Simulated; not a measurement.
# HgS (Cinnabar): converging the G0W0 gap

How do accuracy and time trade against each other in G0W0 on HgS (Cinnabar)?

Main program and level: unnamed code; G0W0 on PBE, plane waves, PAW.

This is a report of a sequence of runs, with most program output left out.

**1. The starting structure**

It takes space group P3_221 (No. 154, trigonal). Conventional cell: a = 4.145 Å, b = 4.145 Å, c = 9.496 Å, α = 90.00°, β = 90.00°, γ = 120.00°. Nearest to Hg lie 2 S at 2.37 Å. Nearest to S lie 2 Hg at 2.37 Å. Farther neighbours and most contacts between anions are not listed.

The cell and positions come from the Crystallography Open Database and are kept as given unless a step says otherwise. Spin-orbit coupling is left out unless a step names it. The default PAW set here is soft_2. Its files were made with PBE.

**2. 149 empty bands, screening to 60 eV**

Now the one-shot GW correction: screening in the RPA, then the self-energy of the levels asked for.

The input, input.yaml:

```yaml
crystal:
  lattice:
    - [4.145, 0.0, 0.0]
    - [-2.0725, 3.5896752987, 0.0]
    - [0.0, 0.0, 9.496]
  atoms:
    - { symbol: Hg, position: [0.7198, 0.0, 0.6666666667] }
    - { symbol: Hg, position: [0.0, 0.7198, 0.3333333333] }
    - { symbol: Hg, position: [0.2802, 0.2802, 0.0] }
    - { symbol: S, position: [0.4889, 0.0, 0.1666666667] }
    - { symbol: S, position: [0.0, 0.4889, 0.8333333333] }
    - { symbol: S, position: [0.5111, 0.5111, 0.5] }
kpoints:
  mp_grid: { grid: [6, 6, 2] }
hamiltonian:
  xc: pbe
scf:
  occupations: { method: fixed }
gw:
  n_empty_bands: 149
  ecut_chi: 60
  qp_bands: [v2, c2]
  qp_kpoints: band_edges
  screening: { model: contour_deformation }
```

On the command line:

```bash
> dft run input.yaml --threads 3 --pin off --max-ram 92160MiB --backend cuda --events-out ev --progress --plain --runs-dir out --devices 1 --max-vram 13GiB  # rebuilt from the run's record
```

Run time: 20 s. Hardware: 1 × NVIDIA H100 80GB HBM3 (shared by 6 runs) with 3 threads of AMD EPYC 7R13 (Zen 3), shared host; peak memory 1.3 GiB; 33 s of CPU time.

Numbers from this step:

```
bands summed                                 : 188
RPA ε∞ on this mesh (eigenvalues)            : 7.359, 7.359, 9.654
plane waves in the screening matrix          : 149
q-points in the mesh                         : 72
G0W0 gap on the mesh                         : 2.199 eV
k of the valence top                         : 0, 0, 0
k of the conduction bottom                   : 0, 0, 0
starting gap on the mesh                     : 1.448 eV
Z at the valence top                         : 0.7519
Z at the conduction bottom                   : 0.7807
least direct G0W0 gap on the computed points : 2.199 eV
```

The gap on the mesh goes from 1.45 eV to 2.20 eV, a correction of +0.75 eV. Between the two edge states, bare exchange in place of the xc potential would open the gap by 5.83 eV, and correlation takes back 5.08 eV.

**3. 421 empty bands, screening to 120 eV**

Bands and screening cutoff are moved together, since each hides the error of the other.

Edit input.yaml of step 2 so:

```diff
@@ -19,4 +19,4 @@
 gw:
-  n_empty_bands: 149
-  ecut_chi: 60
+  n_empty_bands: 421
+  ecut_chi: 120
   qp_bands: [v2, c2]
```

Wall time 41 s (1 × NVIDIA H100 80GB HBM3 (shared by 6 runs) with 3 threads); peak memory 1.8 GiB.

This step gave:

* bands summed: 460
* RPA ε∞ on this mesh (eigenvalues): 7.301, 7.301, 9.547
* plane waves in the screening matrix: 425
* q-points in the mesh: 72
* G0W0 gap on the mesh: 2.225 eV
* k of the valence top: 0, 0, 0
* k of the conduction bottom: 0, 0, 0
* starting gap on the mesh: 1.448 eV
* Z at the valence top: 0.7459
* Z at the conduction bottom: 0.7750
* least direct G0W0 gap on the computed points: 2.225 eV

Against the run with 6×6×2 mesh, 149 empty bands, screening to 60 eV, the gap moves by +0.03 eV.

**4. 907 empty bands, screening to 200 eV**

Edit input.yaml of step 3 so:

```diff
@@ -19,4 +19,4 @@
 gw:
-  n_empty_bands: 421
-  ecut_chi: 120
+  n_empty_bands: 907
+  ecut_chi: 200.0
   qp_bands: [v2, c2]
```

Elapsed: 2.7 min, on 1 × NVIDIA H100 80GB HBM3 (shared by 6 runs) with 3 threads; peak memory 3.5 GiB.

Numbers from this step:

```yaml
bands_summed: 946
rpa_eps_infinity_on_this_mesh_eigenvalues: 7.292, 7.292, 9.527
plane_waves_in_the_screening_matrix: 897
g0w0_gap_on_the_mesh: 2.235 eV
k_of_the_valence_top: 0, 0, 0
k_of_the_conduction_bottom: 0, 0, 0
starting_gap_on_the_mesh: 1.448 eV
least_direct_g0w0_gap_on_the_computed_points: 2.235 eV
```

Against the run with 6×6×2 mesh, 421 empty bands, screening to 120 eV, the gap moves by +0.011 eV.

**5. Changing the frequency model: 6×6×2 mesh, 421 empty bands, screening to 120 eV, plasmon pole**

A plasmon pole stands in for the full frequency dependence of the screening; this run shows what that costs in accuracy. Bands and cutoff differ from the step before, so it is read against an earlier run that matches them.

Edit input.yaml of step 4 so:

```diff
@@ -19,6 +19,6 @@
 gw:
-  n_empty_bands: 907
-  ecut_chi: 200.0
+  n_empty_bands: 421
+  ecut_chi: 120
   qp_bands: [v2, c2]
   qp_kpoints: band_edges
-  screening: { model: contour_deformation }
+  screening: { model: godby_needs }
```

It took 55 s on 1 × NVIDIA H100 80GB HBM3 (shared by 6 runs) with 3 threads; peak memory 2.7 GiB; 1.9 min of CPU time.

Numbers from this step:

```yaml
bands_summed: 460
plasmon_pole_fit_frequency: 27.59 eV
rpa_eps_infinity_on_this_mesh_eigenvalues: 7.301, 7.301, 9.547
plane_waves_in_the_screening_matrix: 425
g0w0_gap_on_the_mesh: 2.278 eV
k_of_the_valence_top: 0, 0, 0
k_of_the_conduction_bottom: 0, 0, 0
starting_gap_on_the_mesh: 1.448 eV
least_direct_g0w0_gap_on_the_computed_points: 2.278 eV
```

Against the run with 6×6×2 mesh, 421 empty bands, screening to 120 eV, the gap moves by +0.05 eV.

**6. Changing the files: 6×6×2 mesh, 421 empty bands, screening to 120 eV, hard PAW files**

Other atomic data (hard PAW) test the pseudisation: the cutoff goes from 420 to 690 eV, with the same valence electrons.

Edit input.yaml of step 5 so:

```diff
@@ -16,2 +16,3 @@
   xc: pbe
+  pseudopotentials: { kind: paw, source: dft }
 scf:
@@ -23,2 +24,2 @@
   qp_kpoints: band_edges
-  screening: { model: godby_needs }
+  screening: { model: contour_deformation }
```

Run time: 89 s. Hardware: 1 × NVIDIA H100 80GB HBM3 (shared by 6 runs) with 3 threads; peak memory 2.2 GiB; 2.3 min of CPU time.

Numbers from this step:

* bands summed: 460
* RPA ε∞ on this mesh (eigenvalues): 7.302, 7.302, 9.555
* plane waves in the screening matrix: 425
* G0W0 gap on the mesh: 2.218 eV
* k of the valence top: 0, 0, 0
* k of the conduction bottom: 0, 0, 0
* starting gap on the mesh: 1.448 eV
* least direct G0W0 gap on the computed points: 2.218 eV

Against the run with 6×6×2 mesh, 421 empty bands, screening to 120 eV, the gap moves by −0.007 eV.

**7. Convergence and cost**

Times are wall times on 1 × NVIDIA H100 80GB HBM3 (shared by 6 runs) with 3 threads of AMD EPYC 7R13 (Zen 3), shared host, good to a factor of about two.

| mesh | files | frequency | bands summed | cutoff (eV) | start (eV) | G0W0 (eV) | time | host memory (GiB) |
| --- | --- | --- | --- | --- | --- | --- | --- | --- |
| 6×6×2 | default PAW | contour deformation | 188 | 60 | 1.448 | 2.199 | 20 s | 1.3 |
| 6×6×2 | default PAW | contour deformation | 460 | 120 | 1.448 | 2.225 | 41 s | 1.8 |
| 6×6×2 | default PAW | contour deformation | 946 | 200 | 1.448 | 2.235 | 2.7 min | 3.5 |
| 6×6×2 | default PAW | plasmon pole | 460 | 120 | 1.448 | 2.278 | 55 s | 2.7 |
| 6×6×2 | hard PAW | contour deformation | 460 | 120 | 1.448 | 2.218 | 89 s | 2.2 |

The parts of the quasiparticle energy at the two band edges (eV; QP = start + Σx + Σc − Vxc):

| run | edge | start | Σx | Σc | Vxc | Z | QP |
| --- | --- | --- | --- | --- | --- | --- | --- |
| 188 bands | valence top | 8.90 | -20.66 | 2.64 | -17.85 | 0.75 | 8.73 |
| 188 bands | conduction bottom | 10.34 | -15.35 | -2.44 | -18.38 | 0.78 | 10.93 |
| 460 bands | valence top | 8.90 | -20.66 | 2.29 | -17.85 | 0.75 | 8.38 |
| 460 bands | conduction bottom | 10.34 | -15.35 | -2.77 | -18.38 | 0.78 | 10.60 |
| 946 bands | valence top | 8.90 | -20.66 | 2.11 | -17.85 | 0.74 | 8.20 |
| 946 bands | conduction bottom | 10.34 | -15.35 | -2.93 | -18.38 | 0.77 | 10.44 |

**8. Results**

```yaml
188_bands_60_ev: 2.199 eV
460_bands_120_ev: 2.225 eV
946_bands_200_ev: 2.235 eV
estimated_limit_in_bands_and_cutoff: 2.25 eV
mesh_and_start: 6×6×2, PBE
```

**Reading.** A line in one over the bands through the two highest rungs gives 2.25 eV, +0.01 eV from the top rung; the pair below gives 2.24 eV, in fair agreement. The rungs stand 0.05 eV (188 bands), 0.02 eV (460 bands) and 0.01 eV (946 bands) from it. From 188 to 946 bands the gap moves by +0.04 eV while the time grows 8.1-fold. Σc changes by −0.52 eV at the valence top and −0.49 eV at the conduction bottom, so the levels themselves move more than the gap between them. The plasmon-pole model gives +0.05 eV against contour deformation, 7 % of the correction, and saved no time in this program. Hard PAW files move the gap by −0.01 eV at equal bands and cutoff, +0.0001 eV of it in the start. The cheapest rung within 0.1 eV of this estimate is that with 188 bands (20 s). The 6×6×2 mesh misses a band edge: over a band path and its finer mesh (run apart) the PBE gap is 1.41 eV, so the G0W0 gap over the zone may lie about 0.03 eV below its value on the mesh. The many-body steps are scalar-relativistic: spin-orbit coupling is not in them.

[Paths, hosts, dates, memory and timing lines, banners, echoed tables and standing remarks are left out of the program output.]

[Logs are printed without paths, hosts, clocks, repeated set-up lines and the standing remarks that a program may print on its own settings, such as how far it seeks lower states.]

[Runs of the session that timed out or met a known fault of the program may be left out.]

[Cells called generated may have been cut or substituted from an entry of the Crystallography Open Database or the Materials Project.]

[Hosts, paths, dates, database ids (printed as entryN), source tags and the programs' standing remarks are cut or masked in the printed files.]
